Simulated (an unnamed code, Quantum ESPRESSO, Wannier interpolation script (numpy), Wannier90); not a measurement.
# Ir: spin Hall conductivity from Wannier functions, part 2 of 2

Aim: the intrinsic spin Hall conductivity of Ir and its change with filling.

Quantum ESPRESSO and Wannier90; PBE, plane waves, spinors with spin–orbit coupling; Wannier interpolation.

So far. Step 2 (Self-consistent run): The run, held to time reversal, converged; its Fermi energy lies at 26.15 eV on this program's zero.

The database entry behind the starting cell differs from later determinations by our own check (0.1 to 0.3 % short, probably kX units), so it need not match the best structure at ambient conditions.

## 7. Check of the interpolation

Level of this step: PBE plane-wave DFT on spinors with spin-orbit coupling, PseudoDojo norm-conserving fully relativistic potentials; Wannier interpolation (Wannier90).

Before any sum the model is held against the path.

The input, w.win:

```
(the same file with)
geninterp = true
```

Started as:

```sh
$ OMP_NUM_THREADS=1 postw90.x w > geninterp.out
```

Log:

```text
[excerpt: banners, tables of k-points and intermediate centres left out]
                                    SYSTEM
                                    ------
                              Lattice Vectors (Ang)
                    a_1     0.000000   1.915600   1.915600
                    a_2     1.915600   0.000000   1.915600
                    a_3     1.915600   1.915600   0.000000
                   Unit Cell Volume:      14.05868  (Ang^3)
                        Reciprocal-Space Vectors (Ang^-1)
                    b_1    -1.640005   1.640005   1.640005
                    b_2     1.640005  -1.640005   1.640005
                    b_3     1.640005   1.640005  -1.640005
 *----------------------------------------------------------------------------*
 |   Site       Fractional Coordinate          Cartesian Coordinate (Ang)     |
 +----------------------------------------------------------------------------+
 | ir   1   0.00000   0.00000   0.00000   |    0.00000   0.00000   0.00000    |
 *----------------------------------------------------------------------------*
 *-------------------------------- POSTW90 -----------------------------------*
 |  Number of Wannier Functions               :                18             |
 |  Number of electrons per state             :                 1             |
 |  Scissor shift applied to conduction bands :             0.000             |
 |  Number of valence bands                   :       not defined             |
 |  Fermi energy (eV)                         :             0.000             |
 |  Output verbosity (1=low, 5=high)          :                 1             |
 |  Timing Level (1=low, 5=high)              :                 1             |
 |  Optimisation (0=memory, 3=speed)          :                 3             |
[... cut ...]
 |  Global interpolation k-points defined     :                 F             |
 *----------------------------------------------------------------------------*
 *----------------------------------------------------------------------------*
 *------------------------Generic Band Interpolation--------------------------*
 |  Compute Properties at given k-points      :                 T             |
 |  Calculate band gradients                  :                 F             |
 |  Write data into a single file             :                 T             |
 *----------------------------------------------------------------------------*
 *---------------------------------- K-MESH ----------------------------------*
 +----------------------------------------------------------------------------+
 |                    Distance to Nearest-Neighbour Shells                    |
 |                    ------------------------------------                    |
 |          Shell             Distance (Ang^-1)          Multiplicity         |
 |          -----             -----------------          ------------         |
 +----------------------------------------------------------------------------+
 | The b-vectors are chosen automatically                                     |
 | The following shells are used:                       1                     |
 +----------------------------------------------------------------------------+
 |                        Shell   # Nearest-Neighbours                        |
 |                        -----   --------------------                        |
 |                          1               8                                 |
 +----------------------------------------------------------------------------+
 | Completeness relation is fully satisfied [Eq. (B1), PRB 56, 12847 (1997)]  |
 +----------------------------------------------------------------------------+
 |                  b_k Vectors (Ang^-1) and Weights (Ang^2)                  |
 |                  ----------------------------------------                  |
 |            No.         b_k(x)      b_k(y)      b_k(z)        w_b           |
 |            ---        --------------------------------     --------        |
 +----------------------------------------------------------------------------+
 |                           b_k Directions (Ang^-1)                          |
 |                           -----------------------                          |
 |            No.           x           y           z                         |
 |            ---        --------------------------------                     |
 +----------------------------------------------------------------------------+
 Reading restart information from file w.chk :
 written on   at 19:15:28 ... done
 *---------------------------------------------------------------------------*
 |                      Generic Band Interpolation routines                  |
 *---------------------------------------------------------------------------*
 |                                All done.                                  |
 *---------------------------------------------------------------------------*
 All done: postw90 exiting
```

Wannier model against the run's bands. The electronic bands at the labelled points (eV, zero at the Fermi level; # counts the bands kept):

| point | #3 | #4 | #5 | #6 | #7 | #8 | #9 | #10 |
| --- | --- | --- | --- | --- | --- | --- | --- | --- |
| Γ | -4.28 | -4.28 | -3.45 | -3.45 | -1.06 | -1.06 | -1.06 | -1.06 |
| halfway | -3.40 | -3.40 | -1.87 | -1.87 | -1.68 | -1.68 | -0.10 | -0.10 |
| X | 0.74 | 0.74 | 1.19 | 1.19 | 1.40 | 1.40 | 2.08 | 2.08 |
| halfway | -1.12 | -1.12 | 0.27 | 0.27 | 1.41 | 1.41 | 4.60 | 4.60 |
| U | -3.04 | -3.04 | -0.90 | -0.90 | 0.72 | 0.72 | 6.31 | 6.31 |
| halfway | -4.68 | -4.68 | -1.72 | -1.72 | 0.91 | 0.91 | 6.85 | 6.85 |
| K | -3.04 | -3.04 | -0.90 | -0.90 | 0.72 | 0.72 | 6.31 | 6.31 |
| halfway | -4.05 | -4.05 | -2.47 | -2.47 | -2.15 | -2.15 | 0.96 | 0.96 |
| Γ | -4.28 | -4.28 | -3.45 | -3.45 | -1.06 | -1.06 | -1.06 | -1.06 |
| halfway | -4.02 | -4.02 | -3.00 | -3.00 | -1.19 | -1.19 | -0.64 | -0.64 |
| L | -3.63 | -3.63 | -0.94 | -0.94 | 0.67 | 0.67 | 1.26 | 1.26 |

The same for DFT:

| point | #3 | #4 | #5 | #6 | #7 | #8 | #9 | #10 |
| --- | --- | --- | --- | --- | --- | --- | --- | --- |
| Γ | -4.28 | -4.28 | -3.45 | -3.45 | -1.06 | -1.06 | -1.06 | -1.06 |
| X | 0.74 | 0.74 | 1.19 | 1.19 | 1.40 | 1.40 | 2.08 | 2.08 |
| U | -3.05 | -3.05 | -0.89 | -0.89 | 0.72 | 0.72 | 6.21 | 6.21 |
| K | -3.05 | -3.05 | -0.89 | -0.89 | 0.72 | 0.72 | 6.21 | 6.21 |
| Γ | -4.28 | -4.28 | -3.45 | -3.45 | -1.06 | -1.06 | -1.06 | -1.06 |
| L | -3.63 | -3.63 | -0.94 | -0.94 | 0.67 | 0.67 | 1.26 | 1.26 |

Read from the output:

| Item | Value |
| --- | --- |
| miss along the path near the Fermi energy, r.m.s. | 0.013 eV |
| miss along the path near the Fermi energy, largest | 0.0951 eV |

## 8. Sums over the zone

The spin Berry curvature peaks sharply where spin–orbit coupling splits states near the Fermi energy, so the sum is repeated on finer meshes, and a temperature smooths the occupation step.

A script takes Wannier90's subspace and gauge as they are, with no iterations of its own, and reads the exact spin matrices. Pairs of states closer than 0.02 eV are damped in the spin and orbital sums (the key broadening serves the optics alone). Meshes are rounded to multiples of the Wannier mesh, and the results are averaged over the point group, which imposes its zeros and equalities. The key l_leaves_out drops the listed p shells from the orbital operator. 

The input, berry.in:

```
seed = w
model = wannier90
reduce_mesh = true
fermi_energy = 26.14858
temperature = 300
threads = 4
electrons = 9
meshes = 42 42 42  96 96 96  144 144 144
outer_window = 14.75 69.41
frozen_window = 14.75 29.15
l_leaves_out = 2  # p shells of the metals
broadening = 0.1
```

Started as:

```sh
$ python berry.py berry.in
```

Log:

```text
Wannier interpolation of Berry-phase quantities

 bands 38, functions 18, k-points 216 (6 6 6), neighbours 8
 states in the outer window: 32 to 36; frozen: 10 to 12
 subspace: Omega_I = 14.6599 A^2 [...]; least singular value of the projections 8.85e-02; [...]; share on the trial orbitals 0.9891
 total spread 25.1916 A^2
   n      centre (A)                     spread (A^2)
   1    0.0000    0.0000    0.0000     1.9296
   2    0.0000    0.0000    0.0000     1.9296
   3    0.0000    0.0000    0.0000     2.1264
   4    0.0000    0.0000    0.0000     2.1264
   5    0.0000    0.0000    0.0000     2.1265
   6    0.0000    0.0000    0.0000     2.1265
[...]
sums are averaged over 96 operations of the point group (48 with time reversal)
 Fermi level of the model for 9 electrons at 300 K: 26.1836 eV (+35 meV from the typed one)
 model ready after 7 s

 anomalous Hall conductivity at the Fermi level (S/cm)
   mesh            T = 0: yz          zx          xy    |  T: yz          zx          xy       seconds   points summed
   42   42   42          0.0         0.0         0.0  |         0.0         0.0         0.0      21.0     74088
   96   96   96          0.0         0.0         0.0  |         0.0         0.0         0.0       9.0     31320
  144  144  144          0.0         0.0         0.0  |         0.0         0.0         0.0      24.6     89208
 mesh 42 42 42: spin Hall z:xy x:yz y:zx     283.1     283.1     283.1; orbital    3649.6    3649.6    3649.6; Nernst   0.000   0.000   0.000
 mesh 96 96 96: spin Hall z:xy x:yz y:zx     283.3     283.3     283.3; orbital    3649.4    3649.4    3649.4; Nernst   0.000   0.000   0.000
 mesh 144 144 144: spin Hall z:xy x:yz y:zx     285.5     285.5     285.5; orbital    3647.3    3647.3    3647.3; Nernst   0.000   0.000   0.000
 largest part removed by the averaging on the shifted mesh 42 42 42 (noise of model and mesh): ahc 0, shc 9, ohc 10

 at the Fermi level, T = 300 K: states below 9.000, density of states 0.894 /eV a cell
[...]
plasma energies xx yy zz (eV):   10.015   10.015   10.015
[...]
spin Hall conductivity ((hbar/e) S/cm); rows current, columns field
   x         0.0        0.0        0.0
             0.0        0.0      285.5
             0.0     -285.5        0.0
   y         0.0        0.0     -285.5
             0.0        0.0        0.0
           285.5        0.0        0.0
   z         0.0      285.5        0.0
          -285.5        0.0        0.0
             0.0        0.0        0.0
 orbital (atom-centred) Hall conductivity ((hbar/e) S/cm); rows current, columns field
   x         0.0        0.0        0.0
             0.0        0.0     3647.3
             0.0    -3647.3        0.0
   y         0.0        0.0    -3647.3
             0.0        0.0        0.0
          3647.3        0.0        0.0
   z         0.0     3647.3        0.0
         -3647.3        0.0        0.0
             0.0        0.0        0.0
[...]
done after 62 s
```

The job ended after 62 s (4 threads; peak memory 0.26 GiB; 3.9 min of CPU time).

Counting electrons on the dense mesh moves the Fermi energy by +35 meV from the typed one; the mesh and smearing of the self-consistent run and the miss of the model all enter. All sums of the script use the moved value.

The model follows the run's bands within 1.5 eV of the Fermi energy to 13 meV r.m.s. and 95 meV at worst, inside the 50 and 400 meV that were set as limits.

On the meshes from coarse to fine the spin Hall component z:xy at 300 K reads 283, 283 and 286 (hbar/e) S/cm. The last step changes it by under 1 %, so at the Fermi energy the sum has settled for this model.

T = 300 K, mesh [144, 144, 144]. Spin Hall conductivity, z:xy = x:yz = y:zx against shift of the Fermi energy, zero at the neutral filling:

shift of the Fermi energy (eV), spin Hall conductivity, z:xy = x:yz = y:zx ((hbar/e) S/cm) and a bar from the least value:
```
    -1.50       -516 ##
    -1.40       -587 #
    -1.35       -618 #
    -1.25       -678 
    -1.20       -705 
    -1.10       -631 #
    -1.00       -470 ###
    -0.95       -426 ###
    -0.85       -359 ####
    -0.75       -300 #####
    -0.70       -271 #####
    -0.60       -212 ######
    -0.55       -181 ######
    -0.45       -116 #######
    -0.35        -44 #######
    -0.30         -6 ########
    -0.20         79 #########
    -0.10        176 ##########
    -0.05        228 ##########
     0.00        286 ###########
     0.05        345 ############
     0.10        410 ############
     0.20        546 ##############
     0.30        685 ################
     0.35        756 ################
     0.45        900 ##################
     0.55       1055 ####################
     0.60       1144 #####################
     0.70       1397 #######################
     0.75       1560 #########################
     0.85       1856 #############################
     0.95       1974 ##############################
     1.00       1982 ##############################
     1.10       1946 ##############################
     1.20       1858 #############################
     1.25       1799 ############################
     1.35       1667 ##########################
     1.40       1599 ##########################
     1.50       1484 ########################
```

Lorentzian half width 0.1 eV; sound only where both levels lie in the frozen window. The interband conductivity, Re xx = Re yy = Re zz by photon energy:

| photon energy (eV) | interband conductivity, Re xx = Re yy = Re zz (S/cm) |
| --- | --- |
| 0.0000 | 1064 |
| 0.2500 | 1558 |
| 0.5000 | 2328 |
| 0.7500 | 4884 |
| 1.0000 | 7287 |
| 1.2500 | 8173 |
| 1.5000 | 8817 |
| 1.7500 | 9062 |
| 2.0000 | 9162 |
| 2.2500 | 9030 |
| 2.5000 | 8708 |
| 2.7500 | 7641 |
| 3.0000 | 7396 |
| 3.2500 | 7103 |
| 3.5000 | 6613 |
| 3.7500 | 6263 |
| 4.0000 | 6957 |
| 4.2500 | 8224 |
| 4.5000 | 7879 |
| 4.7500 | 6930 |
| 5.0000 | 5601 |
| 5.2500 | 4024 |
| 5.5000 | 3482 |
| 5.7500 | 3333 |
| 6.0000 | 3342 |

## 9. Spin Hall conductivity by postw90

postw90 gives one component by its own formula, as a check of size and sign.

The input, w.win:

```
(the same file with)
berry = true
berry_task = shc
shc_method = qiao
berry_kmesh = 42 42 42
shc_alpha = 1
shc_beta = 2
shc_gamma = 3
kubo_adpt_smr = false
kubo_smr_fixed_en_width = 0.02
fermi_energy_min = 25.1486
fermi_energy_max = 27.1486
fermi_energy_step = 0.1
```

Started as:

```sh
$ OMP_NUM_THREADS=1 mpirun -n 4 postw90.x w > shc.out
```

Log:

```text
[excerpt: banners, tables of k-points and intermediate centres left out]
                                    SYSTEM
                                    ------
                              Lattice Vectors (Ang)
                    a_1     0.000000   1.915600   1.915600
                    a_2     1.915600   0.000000   1.915600
                    a_3     1.915600   1.915600   0.000000
                   Unit Cell Volume:      14.05868  (Ang^3)
                        Reciprocal-Space Vectors (Ang^-1)
                    b_1    -1.640005   1.640005   1.640005
                    b_2     1.640005  -1.640005   1.640005
                    b_3     1.640005   1.640005  -1.640005
 *----------------------------------------------------------------------------*
 |   Site       Fractional Coordinate          Cartesian Coordinate (Ang)     |
 +----------------------------------------------------------------------------+
 | ir   1   0.00000   0.00000   0.00000   |    0.00000   0.00000   0.00000    |
 *----------------------------------------------------------------------------*
 *-------------------------------- POSTW90 -----------------------------------*
 |  Number of Wannier Functions               :                18             |
 |  Number of electrons per state             :                 1             |
 |  Scissor shift applied to conduction bands :             0.000             |
 |  Number of valence bands                   :       not defined             |
 |  Fermi energy     :      21 steps from   25.149 to   27.149 eV             |
 |  Output verbosity (1=low, 5=high)          :                 1             |
 |  Timing Level (1=low, 5=high)              :                 1             |
 |  Optimisation (0=memory, 3=speed)          :                 3             |
[... cut ...]
 +----------------------------------------------------------------------------+
 | Completeness relation is fully satisfied [Eq. (B1), PRB 56, 12847 (1997)]  |
 +----------------------------------------------------------------------------+
 |                  b_k Vectors (Ang^-1) and Weights (Ang^2)                  |
 |                  ----------------------------------------                  |
 |            No.         b_k(x)      b_k(y)      b_k(z)        w_b           |
 |            ---        --------------------------------     --------        |
 +----------------------------------------------------------------------------+
 |                           b_k Directions (Ang^-1)                          |
 |                           -----------------------                          |
 |            No.           x           y           z                         |
 |            ---        --------------------------------                     |
 +----------------------------------------------------------------------------+
 Reading restart information from file w.chk :
 written on   at 19:15:28 ... done
 Reading overlaps from w.mmn in get_AA_R
 Reading spin matrices from w.spn in get_SS_R : Created
 Reading spin matrices from w.spn in get_SHC_R : Created
 Reading overlaps from w.mmn in get_SHC_R
 Properties calculated in module  b e r r y
   * Spin Hall Conductivity
     Qiao's SHC (Phys.Rev.B 98.214402)
     Fermi energy scan
 Calculation started
 Interpolation grid: 42 42 42
 Using fixed smearing
       fixed smearing width    0.020 eV
 Output data files related to Spin Hall conductivity:
   * w-shc-fermiscan.dat
 All done: postw90 exiting
```

T = 0 K, mesh [42, 42, 42]. The spin Hall conductivity, z:xy by shift of the Fermi energy, zero at the Fermi energy typed for the model:

| shift of the Fermi energy (eV) | spin Hall conductivity, z:xy ((hbar/e) S/cm) |
| --- | --- |
| -1.000 | -527 |
| -0.900 | -421 |
| -0.800 | -323 |
| -0.700 | -252 |
| -0.600 | -280 |
| -0.500 | -187 |
| -0.400 | -74.4 |
| -0.300 | -14.1 |
| -0.200 | 38.4 |
| -0.100 | 75.7 |
| 0.000 | 290 |
| 0.100 | 374 |
| 0.200 | 465 |
| 0.300 | 611 |
| 0.400 | 818 |
| 0.500 | 876 |
| 0.600 | 1027 |
| 0.700 | 1232 |
| 0.800 | 1564 |
| 0.900 | 1839 |
| 1.000 | 1826 |

The scan is centred on the Fermi energy typed for the model. At zero temperature and on this coarse mesh it is a rough check: at zero shift it gives 290, and the dense sum at 300 K gave 286 for this component, at a Fermi energy moved by +35 meV.

## 10. Size in conductance quanta

The volume an atom is 14.06 Å³, and its cube root, d = 2.41 Å, serves as a length scale. One conductance quantum over that length gives (e²/h)/d = 3.874×10⁻⁵ S / 2.41×10⁻⁸ cm = 1607 S/cm. The computed 286 (ħ/e) × S/cm is 0.18 of that. For a sample with a resistivity of 50 μΩ cm (σ = 2×10⁴ S/cm, a value assumed for the example) the spin Hall angle, θ = (2e/ħ) σ_s/σ, would be 2 × 286/20000 = 2.9 %; authors who leave out the factor 2 quote half of that.

## 11. Outcome

| Item | Value |
| --- | --- |
| spin Hall conductivity z:xy (spin:current,field) at 300 K | 286 (hbar/e) S/cm |
| Wannier functions | 18, miss along the path 13 meV r.m.s. near the Fermi energy |

The spin Hall conductivity z:xy is 286 (hbar/e) S/cm. Along the transition series the intrinsic spin Hall conductivity tends to be negative up to about seven s and d electrons an atom and positive beyond, following the sign of L·S. This crystal has 9, and its sign follows the trend. Only the intrinsic part is computed; wherever there are carriers, scattering adds side-jump and skew parts of either sign.

[Logs and program files are shortened in this print: banners, set-up blocks, solver, clock and traceback lines can be left out without a mark of their own.]

[Logs are printed without paths, hosts, clocks, repeated set-up lines and the standing remarks that a program may print on its own settings, such as how far it seeks lower states.]

[Hosts, paths, dates, database ids (printed as entryN), source tags and the programs' standing remarks are cut or masked in the printed files.]

[Where a cell is said to come from a database of computed structures, the database is the Materials Project.]

[Lattice constants of own cells that a recipe calls measured were typed without a cited source.]

[This study's Quantum ESPRESSO runs used version 7.5.]
